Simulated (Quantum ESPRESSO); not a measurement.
**AgCl (Fm-3m): functionals and potentials for phonons**

How much do the vibrations of AgCl (Fm-3m) move from one level of theory to another?

Method: DFT LDA, scalar-relativistic, plane waves, PseudoDojo norm-conserving pseudopotentials, in Quantum ESPRESSO 7.5.

### Step 1. Starting point

Symmetry: Fm-3m, No. 225, cubic system. The conventional cell has a = 5.545 Å, b = 5.545 Å, c = 5.545 Å, α = 90.00°, β = 90.00°, γ = 90.00°. Ag has 6 Cl at 2.77 Å nearest. Nearest to Cl lie 6 Ag at 2.77 Å. Farther neighbours and most contacts between anions are not listed.

### Step 2. A probe with smearing

Before anything dear is run, a loose run with smearing shows whether this is a metal and how far the cell is from rest.

probe.in

```
 &control
    calculation='scf',
    prefix='x',
    outdir='./tmp',
    pseudo_dir='./pseudo',
    tprnfor=.true.,
    tstress=.true.,
    verbosity='high',
 /
 &system
    ibrav=0,
    nat=2,
    ntyp=2,
    ecutwfc=86.0,
    occupations='smearing',
    smearing='gaussian',
    degauss=0.01,
 /
 &electrons
    conv_thr=1.0d-07,
    mixing_beta=0.7,
    electron_maxstep=100,
 /
ATOMIC_SPECIES
 Ag    107.8682  Ag.upf
 Cl     35.4500  Cl.upf
CELL_PARAMETERS angstrom
     0.000000000    2.772662997    2.772662997
     2.772662997    0.000000000    2.772662997
     2.772662997    2.772662997    0.000000000
ATOMIC_POSITIONS crystal
 Ag     0.000000000   0.000000000   0.000000000
 Cl     0.500000000   0.500000000   0.500000000
K_POINTS automatic
 6 6 6 0 0 0
```

Command:

```
> OMP_NUM_THREADS=1 mpirun -n 4 pw.x -nk 4 -in probe.in > probe.out
```

What it wrote:

```text
[banners, grids, parts of the stress and lines that vanish by symmetry left out]
Program PWSCF v.7.5
     Message from routine setup:
     using ibrav=0 with symmetry is DISCOURAGED, use correct ibrav instead
[...]
kinetic-energy cutoff     =      86.0000  Ry
     charge density cutoff     =     344.0000  Ry
     scf convergence threshold =      1.0E-07
[...]
Exchange-correlation= SLA  PW   NOGX NOGC
                           (   1   4   0   0   0   0   0)
[...]
48 Sym. Ops., with inversion, found
[...]
(     0          1          0      )
                  (     0          0          1      )
[...]
( -0.0000000  1.0000000  0.0000000 )
                  ( -0.0000000  0.0000000  1.0000000 )
[...]
(     1          0         -1      )
                  (     0          0         -1      )
[...]
(  0.0000000 -1.0000000 -0.0000000 )
[...]
(    -1          1          0      )
                  (     0          1         -1      )
[...]
( -1.0000000  0.0000000 -0.0000000 )
                  ( -0.0000000  1.0000000 -0.0000000 )
[...]
number of k points=    16  Gaussian smearing, width (Ry)=  0.0100
[...]
End of self-consistent calculation
[...]
the Fermi energy is     8.1804 ev
!    total energy              =    -342.81985633 Ry
[...]
convergence has been achieved in   6 iterations
[...]
atom    1 type  1   force =    -0.00000000   -0.00000000    0.00000000
     atom    2 type  2   force =     0.00000000    0.00000000   -0.00000000
[...]
Total force =     0.000000     Total SCF correction =     0.000000
[...]
total   stress  (Ry/bohr**3)                   (kbar)     P=      -54.82
[...]
XML data file, charge density, pseudopotentials, collected wavefunctions

   JOB DONE.
```

Wall time 7.5 s (4 MPI ranks of Intel Xeon at 2.70GHz, shared host); 27 s of CPU time.

This step gave:

```yaml
volume_per_atom: 21.32 Å³
pressure: -5.482 GPa
gap_on_the_k_mesh: 0.6145 eV
```

A gap of 0.61 eV opens on this mesh, so the crystal is taken as an insulator; the start stands at -5.5 GPa.

### Step 3. Relaxing the cell and atoms

The relaxation runs at a cutoff a fifth above that of the response, since stress converges more slowly with the basis than frequencies do. Forces and stress are brought to rest with tight thresholds.

relax.in

```
 &control
    calculation='vc-relax',
    prefix='x',
    outdir='./tmp',
    pseudo_dir='./pseudo',
    tprnfor=.true.,
    tstress=.true.,
    forc_conv_thr=2.0d-05,
    etot_conv_thr=1.0d-07,
    nstep=40,
 /
 &system
    ibrav=0,
    nat=2,
    ntyp=2,
    ecutwfc=103,
    occupations='fixed',
    nbnd=15,
 /
 &electrons
    conv_thr=1.0d-11,
    mixing_beta=0.7,
    electron_maxstep=100,
 /
 &ions
 /
 &cell
    press_conv_thr=0.2,
 /
ATOMIC_SPECIES
 Ag    107.8682  Ag.upf
 Cl     35.4500  Cl.upf
CELL_PARAMETERS angstrom
     0.000000000    2.772662997    2.772662997
     2.772662997    0.000000000    2.772662997
     2.772662997    2.772662997    0.000000000
ATOMIC_POSITIONS crystal
 Ag     0.000000000   0.000000000   0.000000000
 Cl     0.500000000   0.500000000   0.500000000
K_POINTS automatic
 8 8 8 0 0 0
```

Command:

```
> OMP_NUM_THREADS=1 mpirun -n 4 pw.x -nk 4 -in relax.in > relax.out
```

What it wrote:

```text
[banners, grids, parts of the stress and lines that vanish by symmetry left out]
[banner, memory and clock lines left out]
Program PWSCF v.7.5

[...]
kinetic-energy cutoff     =     103.0000  Ry
     charge density cutoff     =     412.0000  Ry
     scf convergence threshold =      1.0E-11
[...]
energy convergence thresh.=      1.0E-07
     force convergence thresh. =      2.0E-05
     press convergence thresh. =      2.0E-01
     Exchange-correlation= SLA  PW   NOGX NOGC
                           (   1   4   0   0   0   0   0)
[...]
48 Sym. Ops., with inversion, found
[...]
number of k points=    29
[...]
End of self-consistent calculation
[...]
highest occupied, lowest unoccupied level (ev):     7.8408    8.4554
!    total energy              =    -342.81992498 Ry
[...]
convergence has been achieved in   9 iterations
[...]
atom    1 type  1   force =     0.00000000   -0.00000000    0.00000000
     atom    2 type  2   force =     0.00000000    0.00000000   -0.00000000
     Total force =     0.000000     Total SCF correction =     0.000000
[...]
total   stress  (Ry/bohr**3)                   (kbar)     P=      -55.63
[...]
number of bfgs steps    =   0
[...]
CELL_PARAMETERS (angstrom)
[...]
ATOMIC_POSITIONS (crystal)
Ag              -0.0000000000        0.0000000000        0.0000000000
Cl               0.5000000000        0.5000000000        0.5000000000
[...]
New effective cutoffs (rho, wfc):  419.16  104.97
[...]
End of self-consistent calculation
[...]
highest occupied, lowest unoccupied level (ev):     8.3341    8.9465
!    total energy              =    -342.82266443 Ry
[...]
convergence has been achieved in   7 iterations
[...]
atom    1 type  1   force =     0.00000000    0.00000000    0.00000000
     atom    2 type  2   force =     0.00000000    0.00000000   -0.00000000
     Total force =     0.000000     Total SCF correction =     0.000000
[...]
total   stress  (Ry/bohr**3)                   (kbar)     P=      -43.69
[...]
number of bfgs steps    =   1
[...]
CELL_PARAMETERS (angstrom)
[...]
ATOMIC_POSITIONS (crystal)
Ag              -0.0000000000        0.0000000000        0.0000000000
Cl               0.5000000000        0.5000000000        0.5000000000
[...]
New effective cutoffs (rho, wfc):  431.43  108.05
[...]
End of self-consistent calculation
[...]
highest occupied, lowest unoccupied level (ev):     9.1122    9.7289
!    total energy              =    -342.82532135 Ry
[...]
convergence has been achieved in   9 iterations
[...]
atom    1 type  1   force =    -0.00000000    0.00000000    0.00000000
     atom    2 type  2   force =     0.00000000    0.00000000    0.00000000
     Total force =     0.000000     Total SCF correction =     0.000000
[...]
total   stress  (Ry/bohr**3)                   (kbar)     P=      -21.28
[...]
number of bfgs steps    =   2
[...]
CELL_PARAMETERS (angstrom)
[...]
ATOMIC_POSITIONS (crystal)
[...]
New effective cutoffs (rho, wfc):  442.91  110.92
[...]
End of self-consistent calculation
[...]
highest occupied, lowest unoccupied level (ev):     9.8527   10.4820
!    total energy              =    -342.82595573 Ry
[...]
convergence has been achieved in   8 iterations
[...]
atom    1 type  1   force =     0.00000000   -0.00000000   -0.00000000
     atom    2 type  2   force =    -0.00000000   -0.00000000    0.00000000
     Total force =     0.000000     Total SCF correction =     0.000000
[...]
total   stress  (Ry/bohr**3)                   (kbar)     P=        4.29
[...]
number of bfgs steps    =   3
[...]
CELL_PARAMETERS (angstrom)
[...]
ATOMIC_POSITIONS (crystal)
[...]
New effective cutoffs (rho, wfc):  441.00  110.44
[...]
End of self-consistent calculation
[...]
highest occupied, lowest unoccupied level (ev):     9.7283   10.3549
!    total energy              =    -342.82597835 Ry
[...]
convergence has been achieved in   7 iterations
[...]
atom    1 type  1   force =    -0.00000000    0.00000000   -0.00000000
     atom    2 type  2   force =     0.00000000   -0.00000000   -0.00000000
     Total force =     0.000000     Total SCF correction =     0.000000
[...]
total   stress  (Ry/bohr**3)                   (kbar)     P=       -0.30
[...]
number of bfgs steps    =   4
[...]
CELL_PARAMETERS (angstrom)
[...]
ATOMIC_POSITIONS (crystal)
[...]
New effective cutoffs (rho, wfc):  441.12  110.47
[...]
End of self-consistent calculation
[...]
highest occupied, lowest unoccupied level (ev):     9.7365   10.3633
!    total energy              =    -342.82597846 Ry
[...]
convergence has been achieved in   5 iterations
[...]
atom    1 type  1   force =    -0.00000000   -0.00000000   -0.00000000
     atom    2 type  2   force =    -0.00000000   -0.00000000    0.00000000
     Total force =     0.000000     Total SCF correction =     0.000000
[...]
total   stress  (Ry/bohr**3)                   (kbar)     P=       -0.00
[...]
number of bfgs steps    =   5
[...]
small trust_radius: resetting bfgs history
[...]
CELL_PARAMETERS (angstrom)
[...]
ATOMIC_POSITIONS (crystal)
[...]
New effective cutoffs (rho, wfc):  441.12  110.47
[...]
End of self-consistent calculation
[...]
highest occupied, lowest unoccupied level (ev):     9.7365   10.3633
!    total energy              =    -342.82597846 Ry
[...]
convergence has been achieved in   1 iterations
[...]
atom    1 type  1   force =     0.00000000    0.00000000    0.00000000
     atom    2 type  2   force =    -0.00000000   -0.00000000    0.00000000
     Total force =     0.000000     Total SCF correction =     0.000000
[...]
total   stress  (Ry/bohr**3)                   (kbar)     P=       -0.00
[...]
bfgs converged in   7 scf cycles and   6 bfgs steps
[...]
End of BFGS Geometry Optimization
     Final enthalpy           =    -342.8259784629 Ry
     File ./tmp/x.bfgs deleted, as requested
[...]
CELL_PARAMETERS (angstrom)
[...]
ATOMIC_POSITIONS (crystal)
Ag              -0.0000000000       -0.0000000000        0.0000000000
Cl               0.5000000000        0.5000000000        0.5000000000
[...]
Final scf calculation at the relaxed structure.
[...]
kinetic-energy cutoff     =     103.0000  Ry
     charge density cutoff     =     412.0000  Ry
     scf convergence threshold =      1.0E-13
[...]
press convergence thresh. =      2.0E-01
     Exchange-correlation= SLA  PW   NOGX NOGC
                           (   1   4   0   0   0   0   0)
[...]
48 Sym. Ops., with inversion, found
[...]
number of k points=    29
[...]
End of self-consistent calculation
[...]
highest occupied, lowest unoccupied level (ev):     9.7365   10.3633
!    total energy              =    -342.82597410 Ry
[...]
convergence has been achieved in  11 iterations
[...]
atom    1 type  1   force =     0.00000000    0.00000000   -0.00000000
     atom    2 type  2   force =    -0.00000000    0.00000000    0.00000000
     Total force =     0.000000     Total SCF correction =     0.000000
[...]
total   stress  (Ry/bohr**3)                   (kbar)     P=       -0.03
[...]
XML data file, charge density, pseudopotentials, collected wavefunctions
```

Wall time 69 s (4 MPI ranks).

Step by step:

```
step  energy less that of the first step (eV)  largest force (eV/Å)  pressure (GPa)  volume (Å³)
   1                                   0.0000                0.0000           -5.56        42.63
   2                                  -0.0373                0.0000           -4.37        41.43
   3                                  -0.0734                0.0000           -2.13        39.68
   4                                  -0.0821                0.0000            0.43        38.15
   5                                  -0.0824                0.0000           -0.03        38.39
   6                                  -0.0824                0.0000            0.00        38.38
   7                                  -0.0824                0.0000            0.00        38.38
   8                                  -0.0823                0.0000            0.00        38.38
```

| conventional cell, symmetrised | before | after | change |
| --- | --- | --- | --- |
| a (Å) | 5.545 | 5.354 | -3.4 % |
| b (Å) | 5.545 | 5.354 | -3.4 % |
| c (Å) | 5.545 | 5.354 | -3.4 % |
| volume (Å³/atom) | 21.32 | 19.19 | -10.0 % |

The relaxed structure:

```xyz
2
Lattice="0.0000 2.6772 2.6772 2.6772 0.0000 2.6772 2.6772 2.6772 0.0000" Properties=species:S:1:pos:R:3 pbc="T T T"
Ag    0.0000    0.0000    0.0000
Cl    2.6772    2.6772    2.6772
```

The last row of the table of steps is pw.x's closing run on a basis chosen anew for the final cell, so its energy can jump.

Read from the output:

```yaml
volume_per_atom: 19.19 Å³
pressure: -0.003000 GPa
gap_on_the_k_mesh: 0.6268 eV
```

The volume changes by -10.0 % from the cell with which this run began.

### Step 4. Ground state

Perturbation theory inherits every error of the wavefunctions, so the threshold is set near the limit of the arithmetic. With a gap, occupations are fixed, which also allows the response to an electric field.

scf.in

```
 &control
    calculation='scf',
    prefix='x',
    outdir='./tmp',
    pseudo_dir='./pseudo',
    tprnfor=.true.,
    tstress=.true.,
 /
 &system
    ibrav=0,
    nat=2,
    ntyp=2,
    ecutwfc=86.0,
    occupations='fixed',
    nbnd=15,
 /
 &electrons
    conv_thr=1.0d-12,
    mixing_beta=0.7,
    electron_maxstep=100,
 /
ATOMIC_SPECIES
 Ag    107.8682  Ag.upf
 Cl     35.4500  Cl.upf
CELL_PARAMETERS angstrom
     0.000000000    2.677219623    2.677219623
     2.677219623    0.000000000    2.677219623
     2.677219623    2.677219623    0.000000000
ATOMIC_POSITIONS crystal
 Ag     0.000000000   0.000000000   0.000000000
 Cl     0.500000000   0.500000000   0.500000000
K_POINTS automatic
 8 8 8 0 0 0
```

Command:

```
> OMP_NUM_THREADS=1 mpirun -n 4 pw.x -nk 4 -in scf.in > scf.out
```

What it wrote:

```text
[banners, grids, parts of the stress and lines that vanish by symmetry left out]
[banner, memory and clock lines left out]
Program PWSCF v.7.5

[...]
kinetic-energy cutoff     =      86.0000  Ry
     charge density cutoff     =     344.0000  Ry
     scf convergence threshold =      1.0E-12
[...]
Exchange-correlation= SLA  PW   NOGX NOGC
                           (   1   4   0   0   0   0   0)
[...]
48 Sym. Ops., with inversion, found
[...]
number of k points=    29
[...]
End of self-consistent calculation
[...]
highest occupied, lowest unoccupied level (ev):     9.7365   10.3634
!    total energy              =    -342.82595535 Ry
[...]
convergence has been achieved in  10 iterations
[...]
atom    1 type  1   force =     0.00000000    0.00000000    0.00000000
     atom    2 type  2   force =     0.00000000    0.00000000    0.00000000
     Total force =     0.000000     Total SCF correction =     0.000000
[...]
total   stress  (Ry/bohr**3)                   (kbar)     P=       -0.14
[...]
XML data file, charge density, pseudopotentials, collected wavefunctions
```

Run time: 8.8 s. Hardware: 4 MPI ranks.

Read from the output:

| Item | Value |
| --- | --- |
| pressure | -0.01400 GPa |
| gap on the k-mesh | 0.6269 eV |

The cell stands at -0.014 GPa, close enough for phonons.

(Part 1 of 4 ends here.)

[Host names and launcher messages were left out of these logs when they were recorded.]

[Logs are printed without paths, hosts, clocks, repeated set-up lines and the standing remarks that a program may print on its own settings, such as how far it seeks lower states.]

[Hosts, paths, dates, database ids (printed as entryN), source tags and the programs' standing remarks are cut or masked in the printed files.]
